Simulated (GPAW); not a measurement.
## Angle-resolved view of monolayer T-PbI2

Aim: the bands that angle-resolved photoemission would see on monolayer T-PbI2, and the vacuum level. Spin–orbit coupling is left out of the bands unless a step names it.

Method: DFT, PBEsol, PAW datasets of GPAW, plane waves, scalar-relativistic, in GPAW 26.7.0.

### 1. Starting point

The cell holds 3 atoms: 2 I and 1 Pb. Its edges and angles: a = 4.555 Å, b = 4.555 Å, c = 18.698 Å, α = 90.0°, β = 90.0°, γ = 120.0°. It derives from PbI2. How the cell was made: sheets cut from a layered crystal; 1 sheet; biaxial strain (%): 0. Regions: L1, 1 atom (1 I); L2, 1 atom (1 Pb); L3, 1 atom (1 I). Vacuum lies along c.

As a file:

```xyz
3
Lattice="4.5550 0.0000 0.0000 -2.2775 3.9447 0.0000 0.0000 0.0000 18.6978" Properties=species:S:1:pos:R:3
I     0.0000    2.6298   11.1978
Pb    0.0000    0.0000    9.3489
I     2.2775    1.3149    7.5000
```

### 2. Relaxation

Levels and vacuum steps follow bond lengths, so the atoms are relaxed first.

The input, run.py:

```python
import json
import numpy as np
from ase import Atoms
from ase.parallel import paropen
from gpaw import GPAW, PW, FermiDirac, Mixer, MixerDif, setup_paths
from ase.constraints import FixAtoms
from ase.optimize import BFGS

setup_paths.insert(0, '.')
atoms = Atoms(['I', 'Pb', 'I'],
              cell=[[4.555, 0.0, 0.0], [-2.2775, 3.944746, 0.0], [0.0, 0.0, 18.69781]],
              scaled_positions=[[0.333333, 0.666667, 0.598884], [0.0, 0.0, 0.5], [0.666667, 0.333333, 0.401116]],
              pbc=(True, True, True))
params = dict(mode=PW(420),
              xc='PBEsol',
              kpts={'size': (6, 6, 1), 'gamma': True},
              occupations=FermiDirac(0.02),
              nbands=-8,
              maxiter=200,
              txt='gs.txt',
              mixer=Mixer(0.05, 8, 80))
atoms.calc = calc = GPAW(**params)
opt = BFGS(atoms, trajectory='relax.traj', logfile='relax.log')
done = opt.run(fmax=0.03, steps=45)
atoms.get_potential_energy()
ef = calc.get_fermi_level()
nk, ns = len(calc.get_ibz_k_points()), calc.get_number_of_spins()
out = dict(free=atoms.get_potential_energy(force_consistent=True), ef=ef, nel=calc.get_number_of_electrons(), cell=atoms.cell[:], frac=atoms.get_scaled_positions(wrap=False),
           eig=[[calc.get_eigenvalues(k, s) for k in range(nk)] for s in range(ns)], forces=atoms.get_forces(apply_constraint=False), done=bool(done))
out['v'] = calc.get_electrostatic_potential().mean(axis=(0, 1))
with paropen('out.json', 'w') as f:
    json.dump(out, f, default=lambda a: a.tolist())
```

Launch:

```sh
gpaw-setup -f PBEsol I > setup.log
gpaw-setup -f PBEsol Pb > setup.log
OMP_NUM_THREADS=1 mpirun -n 4 gpaw python run.py > run.log
```

Numbers of over 12 decimals in the logs are rounded to 6 here.

What it wrote:

```text
__  _  _
 | _ |_)|_||  |
 |__||  | ||/\| - 26.7.0

units:  Angstrom and eV
cores:  4
OpenMP: True

Versions:

Paths:

Git-hashes:

OMP_NUM_THREADS: 1

Environment variables:
  GPAW_CPUPY:          False
  GPAW_DEBUG:          False
  GPAW_MPI_BACKEND:    cgpaw
  GPAW_MPI_OPTIONS:    None
  GPAW_NO_C_EXTENSION: False
  GPAW_NO_GPU_MPI:     False
  GPAW_TRACE:          False
  GPAW_USE_GPUS:       False

Input parameters:
  mode=PW(ecut=420.0),
  kpts=MonkhorstPack(size=(6, 6, 1), gamma=True),
  maxiter=200,
  mixer=Pulay(name='pulay', nmaxold=8, beta=0.05, weight=80, sigma=0.015, g_ss=None),
  nbands=-8,
  occupations=Occupations(name='fermi-dirac', width=0.02, fixmagmom=False),
  xc=XC(name='PBEsol')

Diagonalizing LCAO Hamiltonian
Converting LCAO to pw mode

         I

       Pb

             I

Atoms  # Å, Bohr magnetons
|   | symbol |         x |        y |         z |    initial magnetic moments |
|---|--------|-----------|----------|-----------|-----------------------------|
| 0 |      I | -0.000002 | 2.629832 | 11.197819 | ( 0.0000,  0.0000,  0.0000) |
| 1 |     Pb |  0.000000 | 0.000000 |  9.348905 | ( 0.0000,  0.0000,  0.0000) |
| 2 |      I |  2.277502 | 1.314914 |  7.499991 | ( 0.0000,  0.0000,  0.0000) |

Unit cell  # Å
| periodic |         x |        y |         z |   lengths |     angles |
|----------|-----------|----------|-----------|-----------|------------|
|      yes |  4.555000 | 0.000000 |  0.000000 |  4.555000 |  90.000000 |
|      yes | -2.277500 | 3.944746 |  0.000000 |  4.555000 |  90.000000 |
|      yes |  0.000000 | 0.000000 | 18.697810 | 18.697810 | 119.999998 |

Number of symmetries: 2
Symmetry operations  # r_c * U_cc + t_c -> r_c
|   | kind |            matrix            |
|---|------|------------------------------|
| 0 |  E   |  1, 0, 0,  0, 1, 0,  0, 0, 1 |
| 1 |  i   | -1, 0, 0,  0,-1, 0,  0, 0,-1 |

BZ-sampling:
  Number of BZ points: 36
  Number of IBZ points: 20

  Monkhorst-Pack size: [6, 6, 1]
  Monkhorst-Pack shift: [0.083333, 0.083333, 0.0]

K-points  # in reciprocal-cell coordinates
|     |                                coordinates |     weight |
|-----|--------------------------------------------|------------|
|   0 | (  0.00000000,   0.00000000,   0.00000000) | 0.02777778 |
|   1 | (  0.00000000,   0.16666667,   0.00000000) | 0.05555556 |
|   2 | (  0.00000000,   0.33333333,   0.00000000) | 0.05555556 |
|   3 | (  0.00000000,   0.50000000,   0.00000000) | 0.02777778 |
|   4 | (  0.16666667,  -0.33333333,   0.00000000) | 0.05555556 |
|   5 | (  0.16666667,  -0.16666667,   0.00000000) | 0.05555556 |
|   6 | (  0.16666667,   0.00000000,   0.00000000) | 0.05555556 |
|   7 | (  0.16666667,   0.16666667,   0.00000000) | 0.05555556 |
|   8 | (  0.16666667,   0.33333333,   0.00000000) | 0.05555556 |
|   9 | (  0.16666667,   0.50000000,   0.00000000) | 0.05555556 |
| ... |                                            |            |
|  19 | (  0.50000000,   0.50000000,   0.00000000) | 0.02777778 |

Plane wave coefficients: 6621
Cutoff: 420.0 eV

Spin-components: 1 (collinear spins)
Bands:           22
Projectors:      16
Spin-degeneracy: 2
Datatype:        complex128

  Storage: CPU
  Wave functions: 46_611_840 bytes (11_652_960 per core)
  Projectors: 48_730_560 bytes (12_182_640 per core)

Parallelization:
  kpt:    4
  domain: 1
  band:   1

Density:
  Valence electrons: 28.0
  Components: 1
  Grid points: [24 24 90]
  Charge: 0.0  # |e|

Potential:
  Grid points: [24 24 90]

species:
  I:
    name:    Iodine
    Z:       53.0
    valence: 7
    core:    46
    charge:  0.0  # [|e|]
    compensation charges:
      type: gauss
      rc: 0.37  # [Å]
      lmax: 2
    cutoffs:
      filter: 2.06  # [Å]
      core: 2.90  # [Å]
    projectors
    | kind |    occ | energy [eV] | rcut [Å] |
    |------|--------|-------------|----------|
    |   5s |  2.000 |     -17.423 |    1.164 |
    |   5p |  5.000 |      -7.100 |    1.164 |
    |    s |        |       9.788 |    1.164 |
    |    p |        |      20.112 |    1.164 |
    |    d |        |       0.000 |    1.164 |

    Using partial waves for I as LCAO basis

  Pb:
    name:    Lead
    Z:       82.0
    valence: 14
    core:    68
    charge:  0.0  # [|e|]
    compensation charges:
      type: gauss
      rc: 0.38  # [Å]
      lmax: 2
    cutoffs:
      filter: 2.36  # [Å]
      core: 2.43  # [Å]
    projectors
    | kind |    occ | energy [eV] | rcut [Å] |
    |------|--------|-------------|----------|
    |   6s |  2.000 |     -12.024 |    1.259 |
    |   6p |  2.000 |      -3.525 |    1.275 |
    |   5d | 10.000 |     -21.194 |    1.217 |
    |    s |        |      15.187 |    1.259 |
    |    p |        |      23.686 |    1.275 |
    |    d |        |       6.017 |    1.217 |

    Using partial waves for Pb as LCAO basis

Reference energy: -954042.994827  # eV

eigensolver:
  PPCG
  Converge bands: occupied
  niter=2

density mixing:
  Pulay-Mixer
  Linear mixing parameters: 0.05
  Old densities: 8
  Fourier metric: weight=80, sigma=0.015

occupation numbers:
  Fermi-Dirac:
    width: 0.0200  # eV

poisson solver:
  ecut: 3360.0  # eV

xc functional:
  name: PBEsol with 2 nearest neighbor stencil

Initialization done in: 2.014 s

convergence criteria:
- Maximum [total energy] change in last 3 cyles: 0.0005 eV / valence electron
- Maximum integral of absolute [dens]ity change: 0.0001 electrons / valence electron
- Maximum integral of absolute [eigenst]ate change: 4e-08 eV^2 / valence electron
maximum number of iterations: 200

SCF iterations
|iter     |     time |      energy | eigst |  dens |
|---------|----------|-------------|-------|-------|
|iter:   1|       0s |   -9.590729 | -0.27 |       |
|iter:   2|       1s |   -9.553251 | -2.16 | -1.40 |
|iter:   3|       2s |   -9.442792 | -2.24 | -1.45 |
|iter:   4|       3s |   -9.439484 | -2.87 | -1.68 |
|iter:   5|       4s |   -9.433741c| -3.67 | -1.78 |
|iter:   6|       4s |   -9.440233c| -3.57 | -2.14 |
|iter:   7|       5s |   -9.433731c| -3.51 | -2.20 |
|iter:   8|       6s |   -9.433899c| -5.18 | -3.00 |
|iter:   9|       7s |   -9.433648c| -5.56 | -2.86 |
|iter:  10|       7s |   -9.433647c| -6.66 | -3.65 |
|iter:  11|       8s |   -9.433640c| -6.07 | -3.64 |
|iter:  12|       9s |   -9.433640c| -7.61c| -4.08c|

Converged in 12 steps
SCF loop duration: 9.147 s (0.762 s/step)
Energy contributions relative to reference atoms: (reference = -954042.994827)

Energy contributions:
  Kinetic:          19.917478
  Coulomb:         -20.875494
  Zero:             -0.024019
  External:          0.000000
  Xc:               -8.451605
  Entropy:           0.000000
  Spinorbit:         0.000000
  ----------------------------
  Free energy:      -9.433640
  Extrapolated:     -9.433640

dipole moment: (-9.650782, -16.715646, 0.000178)  # |e|*Ang

Fermi level: -1.502
Eigenvalues  # (at kpt = [0.000, 0.000, 0.000])
| band index |      eig [eV] | occ [0-2] |
|------------|---------------|-----------|
|          0 |       -18.918 |     2.000 |
|        ... |               |           |
|          6 |       -14.451 |     2.000 |
|          7 |        -9.633 |     2.000 |
|          8 |        -4.194 |     2.000 |
|          9 |        -3.949 |     2.000 |
|         10 |        -3.949 |     2.000 |
|         11 |        -3.692 |     2.000 |
|         12 |        -3.692 |     2.000 |
|         13 |        -3.475 |     2.000 |
|         14 |        -0.667 |     0.000 |
|         15 |         0.349 |     0.000 |
|         16 |         0.349 |     0.000 |
|         17 |         2.625 |     0.000 |
|         18 |         2.961 |     0.000 |
|         19 |         3.560 |     0.000 |
|         20 |         4.110 |     0.000 |
|         21 |         4.747 |     0.000 |

Gap: 2.437 eV
Transition (v -> c):
  (s=0, k=5, n=13, [0.17, -0.17, 0.00]) -> (s=0, k=0, n=14, [0.00, 0.00, 0.00])
Direct/indirect transitions are different
Direct gap: 2.807 eV
Transition at: (s=0, k=0, n=13, [0.00, 0.00, 0.00])

Forces  # eV/Ang
|        x |        y |        z |
|----------|----------|----------|
|  0.00000 | -0.00001 |  0.00620 |  # I    0
|  0.00000 |  0.00000 |  0.00000 |  # Pb   1
| -0.00000 |  0.00001 | -0.00620 |  # I    2

Force computation time: 0.096  # s
```

Wall time 13 s (4 MPI ranks of Intel Xeon 6975P-C (Granite Rapids), shared host); 51 s of CPU time.

Hardly anything moved in the relaxation; the energy changed by under 0.2 meV an atom.

This step gave:

| Item | Value |
| --- | --- |
| free energy | -9.434 eV |
| Fermi energy | -1.502 eV |
| gap on the k-mesh | 2.437 eV |
| ionisation potential, upper face | 6.352 eV |
| upper vacuum level less the lowest empty level (Kohn–Sham affinity) | 3.915 eV |
| ionisation potential, lower face | 6.352 eV |

### 3. Bands by layer

The main run: bands along the zone's path, the DOS and the planar potential.

The input, run.py:

```python
import json
import numpy as np
from ase import Atoms
from ase.parallel import paropen
from gpaw import GPAW, PW, FermiDirac, Mixer, MixerDif, setup_paths

setup_paths.insert(0, '.')
atoms = Atoms(['I', 'Pb', 'I'],
              cell=[[4.555, 0.0, 0.0], [-2.2775, 3.944746, 0.0], [0.0, 0.0, 18.69781]],
              scaled_positions=[[0.333333, 0.666667, 0.598884], [0.0, 0.0, 0.5], [0.666667, 0.333333, 0.401116]],
              pbc=(True, True, True))
params = dict(mode=PW(420),
              xc='PBEsol',
              kpts={'size': (6, 6, 1), 'gamma': True},
              occupations=FermiDirac(0.02),
              nbands=-9,
              maxiter=200,
              txt='gs.txt',
              mixer=Mixer(0.05, 8, 80))
atoms.calc = calc = GPAW(**params)
atoms.get_potential_energy()
ef = calc.get_fermi_level()
nk, ns = len(calc.get_ibz_k_points()), calc.get_number_of_spins()
out = dict(free=atoms.get_potential_energy(force_consistent=True), ef=ef, nel=calc.get_number_of_electrons(), cell=atoms.cell[:], frac=atoms.get_scaled_positions(wrap=False),
           eig=[[calc.get_eigenvalues(k, s) for k in range(nk)] for s in range(ns)], forces=atoms.get_forces(apply_constraint=False))
out['v'] = calc.get_electrostatic_potential().mean(axis=(0, 1))
out['site_potential'] = calc.get_atomic_electrostatic_potentials()
dos = calc.dos(shift_fermi_level=False)
e = ef + np.arange(-30, 12, 0.05)
out['e'], out['dos'] = e - ef, dos.raw_dos(e, width=0.12)
kpts = [[0.333333, 0.333333, 0.0], [0.316667, 0.316667, 0.0], [0.3, 0.3, 0.0], [0.283333, 0.283333, 0.0], ..., [0.35, 0.3, 0.0]]  # list cut here
bands = calc.fixed_density(kpts=kpts, symmetry='off', txt='bands.txt', convergence={'bands': -2})
out['band_e'] = [[bands.get_eigenvalues(k, s) for k in range(len(kpts))] for s in range(ns)]
bands.write('bands.gpw', mode='all')
with paropen('out.json', 'w') as f:
    json.dump(out, f, default=lambda a: a.tolist())
```

What it wrote:

```text
__  _  _
 | _ |_)|_||  |
 |__||  | ||/\| - 26.7.0

units:  Angstrom and eV
cores:  4
OpenMP: True

Versions:

Paths:

Git-hashes:

OMP_NUM_THREADS: 1

Environment variables:
  GPAW_CPUPY:          False
  GPAW_DEBUG:          False
  GPAW_MPI_BACKEND:    cgpaw
  GPAW_MPI_OPTIONS:    None
  GPAW_NO_C_EXTENSION: False
  GPAW_NO_GPU_MPI:     False
  GPAW_TRACE:          False
  GPAW_USE_GPUS:       False

Input parameters:
  mode=PW(ecut=420.0),
  kpts=MonkhorstPack(size=(6, 6, 1), gamma=True),
  maxiter=200,
  mixer=Pulay(name='pulay', nmaxold=8, beta=0.05, weight=80, sigma=0.015, g_ss=None),
  nbands=-9,
  occupations=Occupations(name='fermi-dirac', width=0.02, fixmagmom=False),
  xc=XC(name='PBEsol')

Diagonalizing LCAO Hamiltonian
Converting LCAO to pw mode

         I

       Pb

             I

Atoms  # Å, Bohr magnetons
|   | symbol |         x |        y |         z |    initial magnetic moments |
|---|--------|-----------|----------|-----------|-----------------------------|
| 0 |      I | -0.000002 | 2.629832 | 11.197819 | ( 0.0000,  0.0000,  0.0000) |
| 1 |     Pb |  0.000000 | 0.000000 |  9.348905 | ( 0.0000,  0.0000,  0.0000) |
| 2 |      I |  2.277502 | 1.314914 |  7.499991 | ( 0.0000,  0.0000,  0.0000) |

Unit cell  # Å
| periodic |         x |        y |         z |   lengths |     angles |
|----------|-----------|----------|-----------|-----------|------------|
|      yes |  4.555000 | 0.000000 |  0.000000 |  4.555000 |  90.000000 |
|      yes | -2.277500 | 3.944746 |  0.000000 |  4.555000 |  90.000000 |
|      yes |  0.000000 | 0.000000 | 18.697810 | 18.697810 | 119.999998 |

Number of symmetries: 2
Symmetry operations  # r_c * U_cc + t_c -> r_c
|   | kind |            matrix            |
|---|------|------------------------------|
| 0 |  E   |  1, 0, 0,  0, 1, 0,  0, 0, 1 |
| 1 |  i   | -1, 0, 0,  0,-1, 0,  0, 0,-1 |

BZ-sampling:
  Number of BZ points: 36
  Number of IBZ points: 20

  Monkhorst-Pack size: [6, 6, 1]
  Monkhorst-Pack shift: [0.083333, 0.083333, 0.0]

K-points  # in reciprocal-cell coordinates
|     |                                coordinates |     weight |
|-----|--------------------------------------------|------------|
|   0 | (  0.00000000,   0.00000000,   0.00000000) | 0.02777778 |
|   1 | (  0.00000000,   0.16666667,   0.00000000) | 0.05555556 |
|   2 | (  0.00000000,   0.33333333,   0.00000000) | 0.05555556 |
|   3 | (  0.00000000,   0.50000000,   0.00000000) | 0.02777778 |
|   4 | (  0.16666667,  -0.33333333,   0.00000000) | 0.05555556 |
|   5 | (  0.16666667,  -0.16666667,   0.00000000) | 0.05555556 |
|   6 | (  0.16666667,   0.00000000,   0.00000000) | 0.05555556 |
|   7 | (  0.16666667,   0.16666667,   0.00000000) | 0.05555556 |
|   8 | (  0.16666667,   0.33333333,   0.00000000) | 0.05555556 |
|   9 | (  0.16666667,   0.50000000,   0.00000000) | 0.05555556 |
| ... |                                            |            |
|  19 | (  0.50000000,   0.50000000,   0.00000000) | 0.02777778 |

Plane wave coefficients: 6621
Cutoff: 420.0 eV

Spin-components: 1 (collinear spins)
Bands:           23
Projectors:      16
Spin-degeneracy: 2
Datatype:        complex128

  Storage: CPU
  Wave functions: 48_730_560 bytes (12_182_640 per core)
  Projectors: 48_730_560 bytes (12_182_640 per core)

Parallelization:
  kpt:    4
  domain: 1
  band:   1

Density:
  Valence electrons: 28.0
  Components: 1
  Grid points: [24 24 90]
  Charge: 0.0  # |e|

Potential:
  Grid points: [24 24 90]

species:
  I:
    name:    Iodine
    Z:       53.0
    valence: 7
    core:    46
    charge:  0.0  # [|e|]
    compensation charges:
      type: gauss
      rc: 0.37  # [Å]
      lmax: 2
    cutoffs:
      filter: 2.06  # [Å]
      core: 2.90  # [Å]
    projectors
    | kind |    occ | energy [eV] | rcut [Å] |
    |------|--------|-------------|----------|
    |   5s |  2.000 |     -17.423 |    1.164 |
    |   5p |  5.000 |      -7.100 |    1.164 |
    |    s |        |       9.788 |    1.164 |
    |    p |        |      20.112 |    1.164 |
    |    d |        |       0.000 |    1.164 |

    Using partial waves for I as LCAO basis

  Pb:
    name:    Lead
    Z:       82.0
    valence: 14
    core:    68
    charge:  0.0  # [|e|]
    compensation charges:
      type: gauss
      rc: 0.38  # [Å]
      lmax: 2
    cutoffs:
      filter: 2.36  # [Å]
      core: 2.43  # [Å]
    projectors
    | kind |    occ | energy [eV] | rcut [Å] |
    |------|--------|-------------|----------|
    |   6s |  2.000 |     -12.024 |    1.259 |
    |   6p |  2.000 |      -3.525 |    1.275 |
    |   5d | 10.000 |     -21.194 |    1.217 |
    |    s |        |      15.187 |    1.259 |
    |    p |        |      23.686 |    1.275 |
    |    d |        |       6.017 |    1.217 |

    Using partial waves for Pb as LCAO basis

Reference energy: -954042.994827  # eV

eigensolver:
  PPCG
  Converge bands: occupied
  niter=2

density mixing:
  Pulay-Mixer
  Linear mixing parameters: 0.05
  Old densities: 8
  Fourier metric: weight=80, sigma=0.015

occupation numbers:
  Fermi-Dirac:
    width: 0.0200  # eV

poisson solver:
  ecut: 3360.0  # eV

xc functional:
  name: PBEsol with 2 nearest neighbor stencil

Initialization done in: 2.109 s

convergence criteria:
- Maximum [total energy] change in last 3 cyles: 0.0005 eV / valence electron
- Maximum integral of absolute [dens]ity change: 0.0001 electrons / valence electron
- Maximum integral of absolute [eigenst]ate change: 4e-08 eV^2 / valence electron
maximum number of iterations: 200

SCF iterations
|iter     |     time |      energy | eigst |  dens |
|---------|----------|-------------|-------|-------|
|iter:   1|       0s |   -9.591025 | -0.28 |       |
|iter:   2|       0s |   -9.553338 | -2.21 | -1.40 |
|iter:   3|       1s |   -9.442405 | -2.27 | -1.45 |
|iter:   4|       2s |   -9.438840 | -2.95 | -1.68 |
|iter:   5|       3s |   -9.433788c| -3.70 | -1.78 |
|iter:   6|       4s |   -9.438733c| -3.83 | -2.14 |
|iter:   7|       5s |   -9.433707c| -3.63 | -2.26 |
|iter:   8|       5s |   -9.433872c| -5.19 | -3.02 |
|iter:   9|       6s |   -9.433648c| -5.65 | -2.89 |
|iter:  10|       7s |   -9.433647c| -6.69 | -3.62 |
|iter:  11|       8s |   -9.433640c| -6.07 | -3.64 |
|iter:  12|       9s |   -9.433640c| -7.64c| -4.13c|

Converged in 12 steps
SCF loop duration: 10.396 s (0.866 s/step)
Energy contributions relative to reference atoms: (reference = -954042.994827)

Energy contributions:
  Kinetic:          19.921728
  Coulomb:         -20.878805
  Zero:             -0.024479
  External:          0.000000
  Xc:               -8.452083
  Entropy:           0.000000
  Spinorbit:         0.000000
  ----------------------------
  Free energy:      -9.433640
  Extrapolated:     -9.433640

dipole moment: (-9.650759, -16.715606, 0.000178)  # |e|*Ang

Fermi level: -1.502
Eigenvalues  # (at kpt = [0.000, 0.000, 0.000])
| band index |      eig [eV] | occ [0-2] |
|------------|---------------|-----------|
|          0 |       -18.918 |     2.000 |
|        ... |               |           |
|          6 |       -14.451 |     2.000 |
|          7 |        -9.633 |     2.000 |
|          8 |        -4.194 |     2.000 |
|          9 |        -3.949 |     2.000 |
|         10 |        -3.949 |     2.000 |
|         11 |        -3.692 |     2.000 |
|         12 |        -3.692 |     2.000 |
|         13 |        -3.475 |     2.000 |
|         14 |        -0.667 |     0.000 |
|         15 |         0.349 |     0.000 |
|         16 |         0.349 |     0.000 |
|         17 |         2.625 |     0.000 |
|         18 |         2.961 |     0.000 |
|         19 |         3.560 |     0.000 |
|         20 |         4.110 |     0.000 |
|         21 |         4.747 |     0.000 |
|         22 |         4.747 |     0.000 |

Gap: 2.437 eV
Transition (v -> c):
  (s=0, k=5, n=13, [0.17, -0.17, 0.00]) -> (s=0, k=0, n=14, [0.00, 0.00, 0.00])
Direct/indirect transitions are different
Direct gap: 2.807 eV
Transition at: (s=0, k=0, n=13, [0.00, 0.00, 0.00])

Forces  # eV/Ang
|        x |        y |        z |
|----------|----------|----------|
|  0.00001 | -0.00001 |  0.00709 |  # I    0
|  0.00000 |  0.00000 |  0.00000 |  # Pb   1
| -0.00001 |  0.00001 | -0.00709 |  # I    2

Force computation time: 0.091  # s
```

Elapsed: 38 s, on 4 MPI ranks.

This step gave:

| Property | Result |
| --- | --- |
| ionisation potential, upper face | 6.326 eV |
| ionisation potential, lower face | 6.326 eV |
| gap on the path | 2.411 eV |

(Continued in part 2 of 2.)

[Logs are printed without paths, hosts, clocks, repeated set-up lines and the standing remarks that a program may print on its own settings, such as how far it seeks lower states.]

[Hosts, paths, dates, database ids (printed as entryN), source tags and the programs' standing remarks are cut or masked in the printed files.]

[Maps of the electrostatic potential energy from the unnamed code leave out the sawtooth potential of an applied field or a dipole correction, so their vacuum need not be flat; work functions include it.]
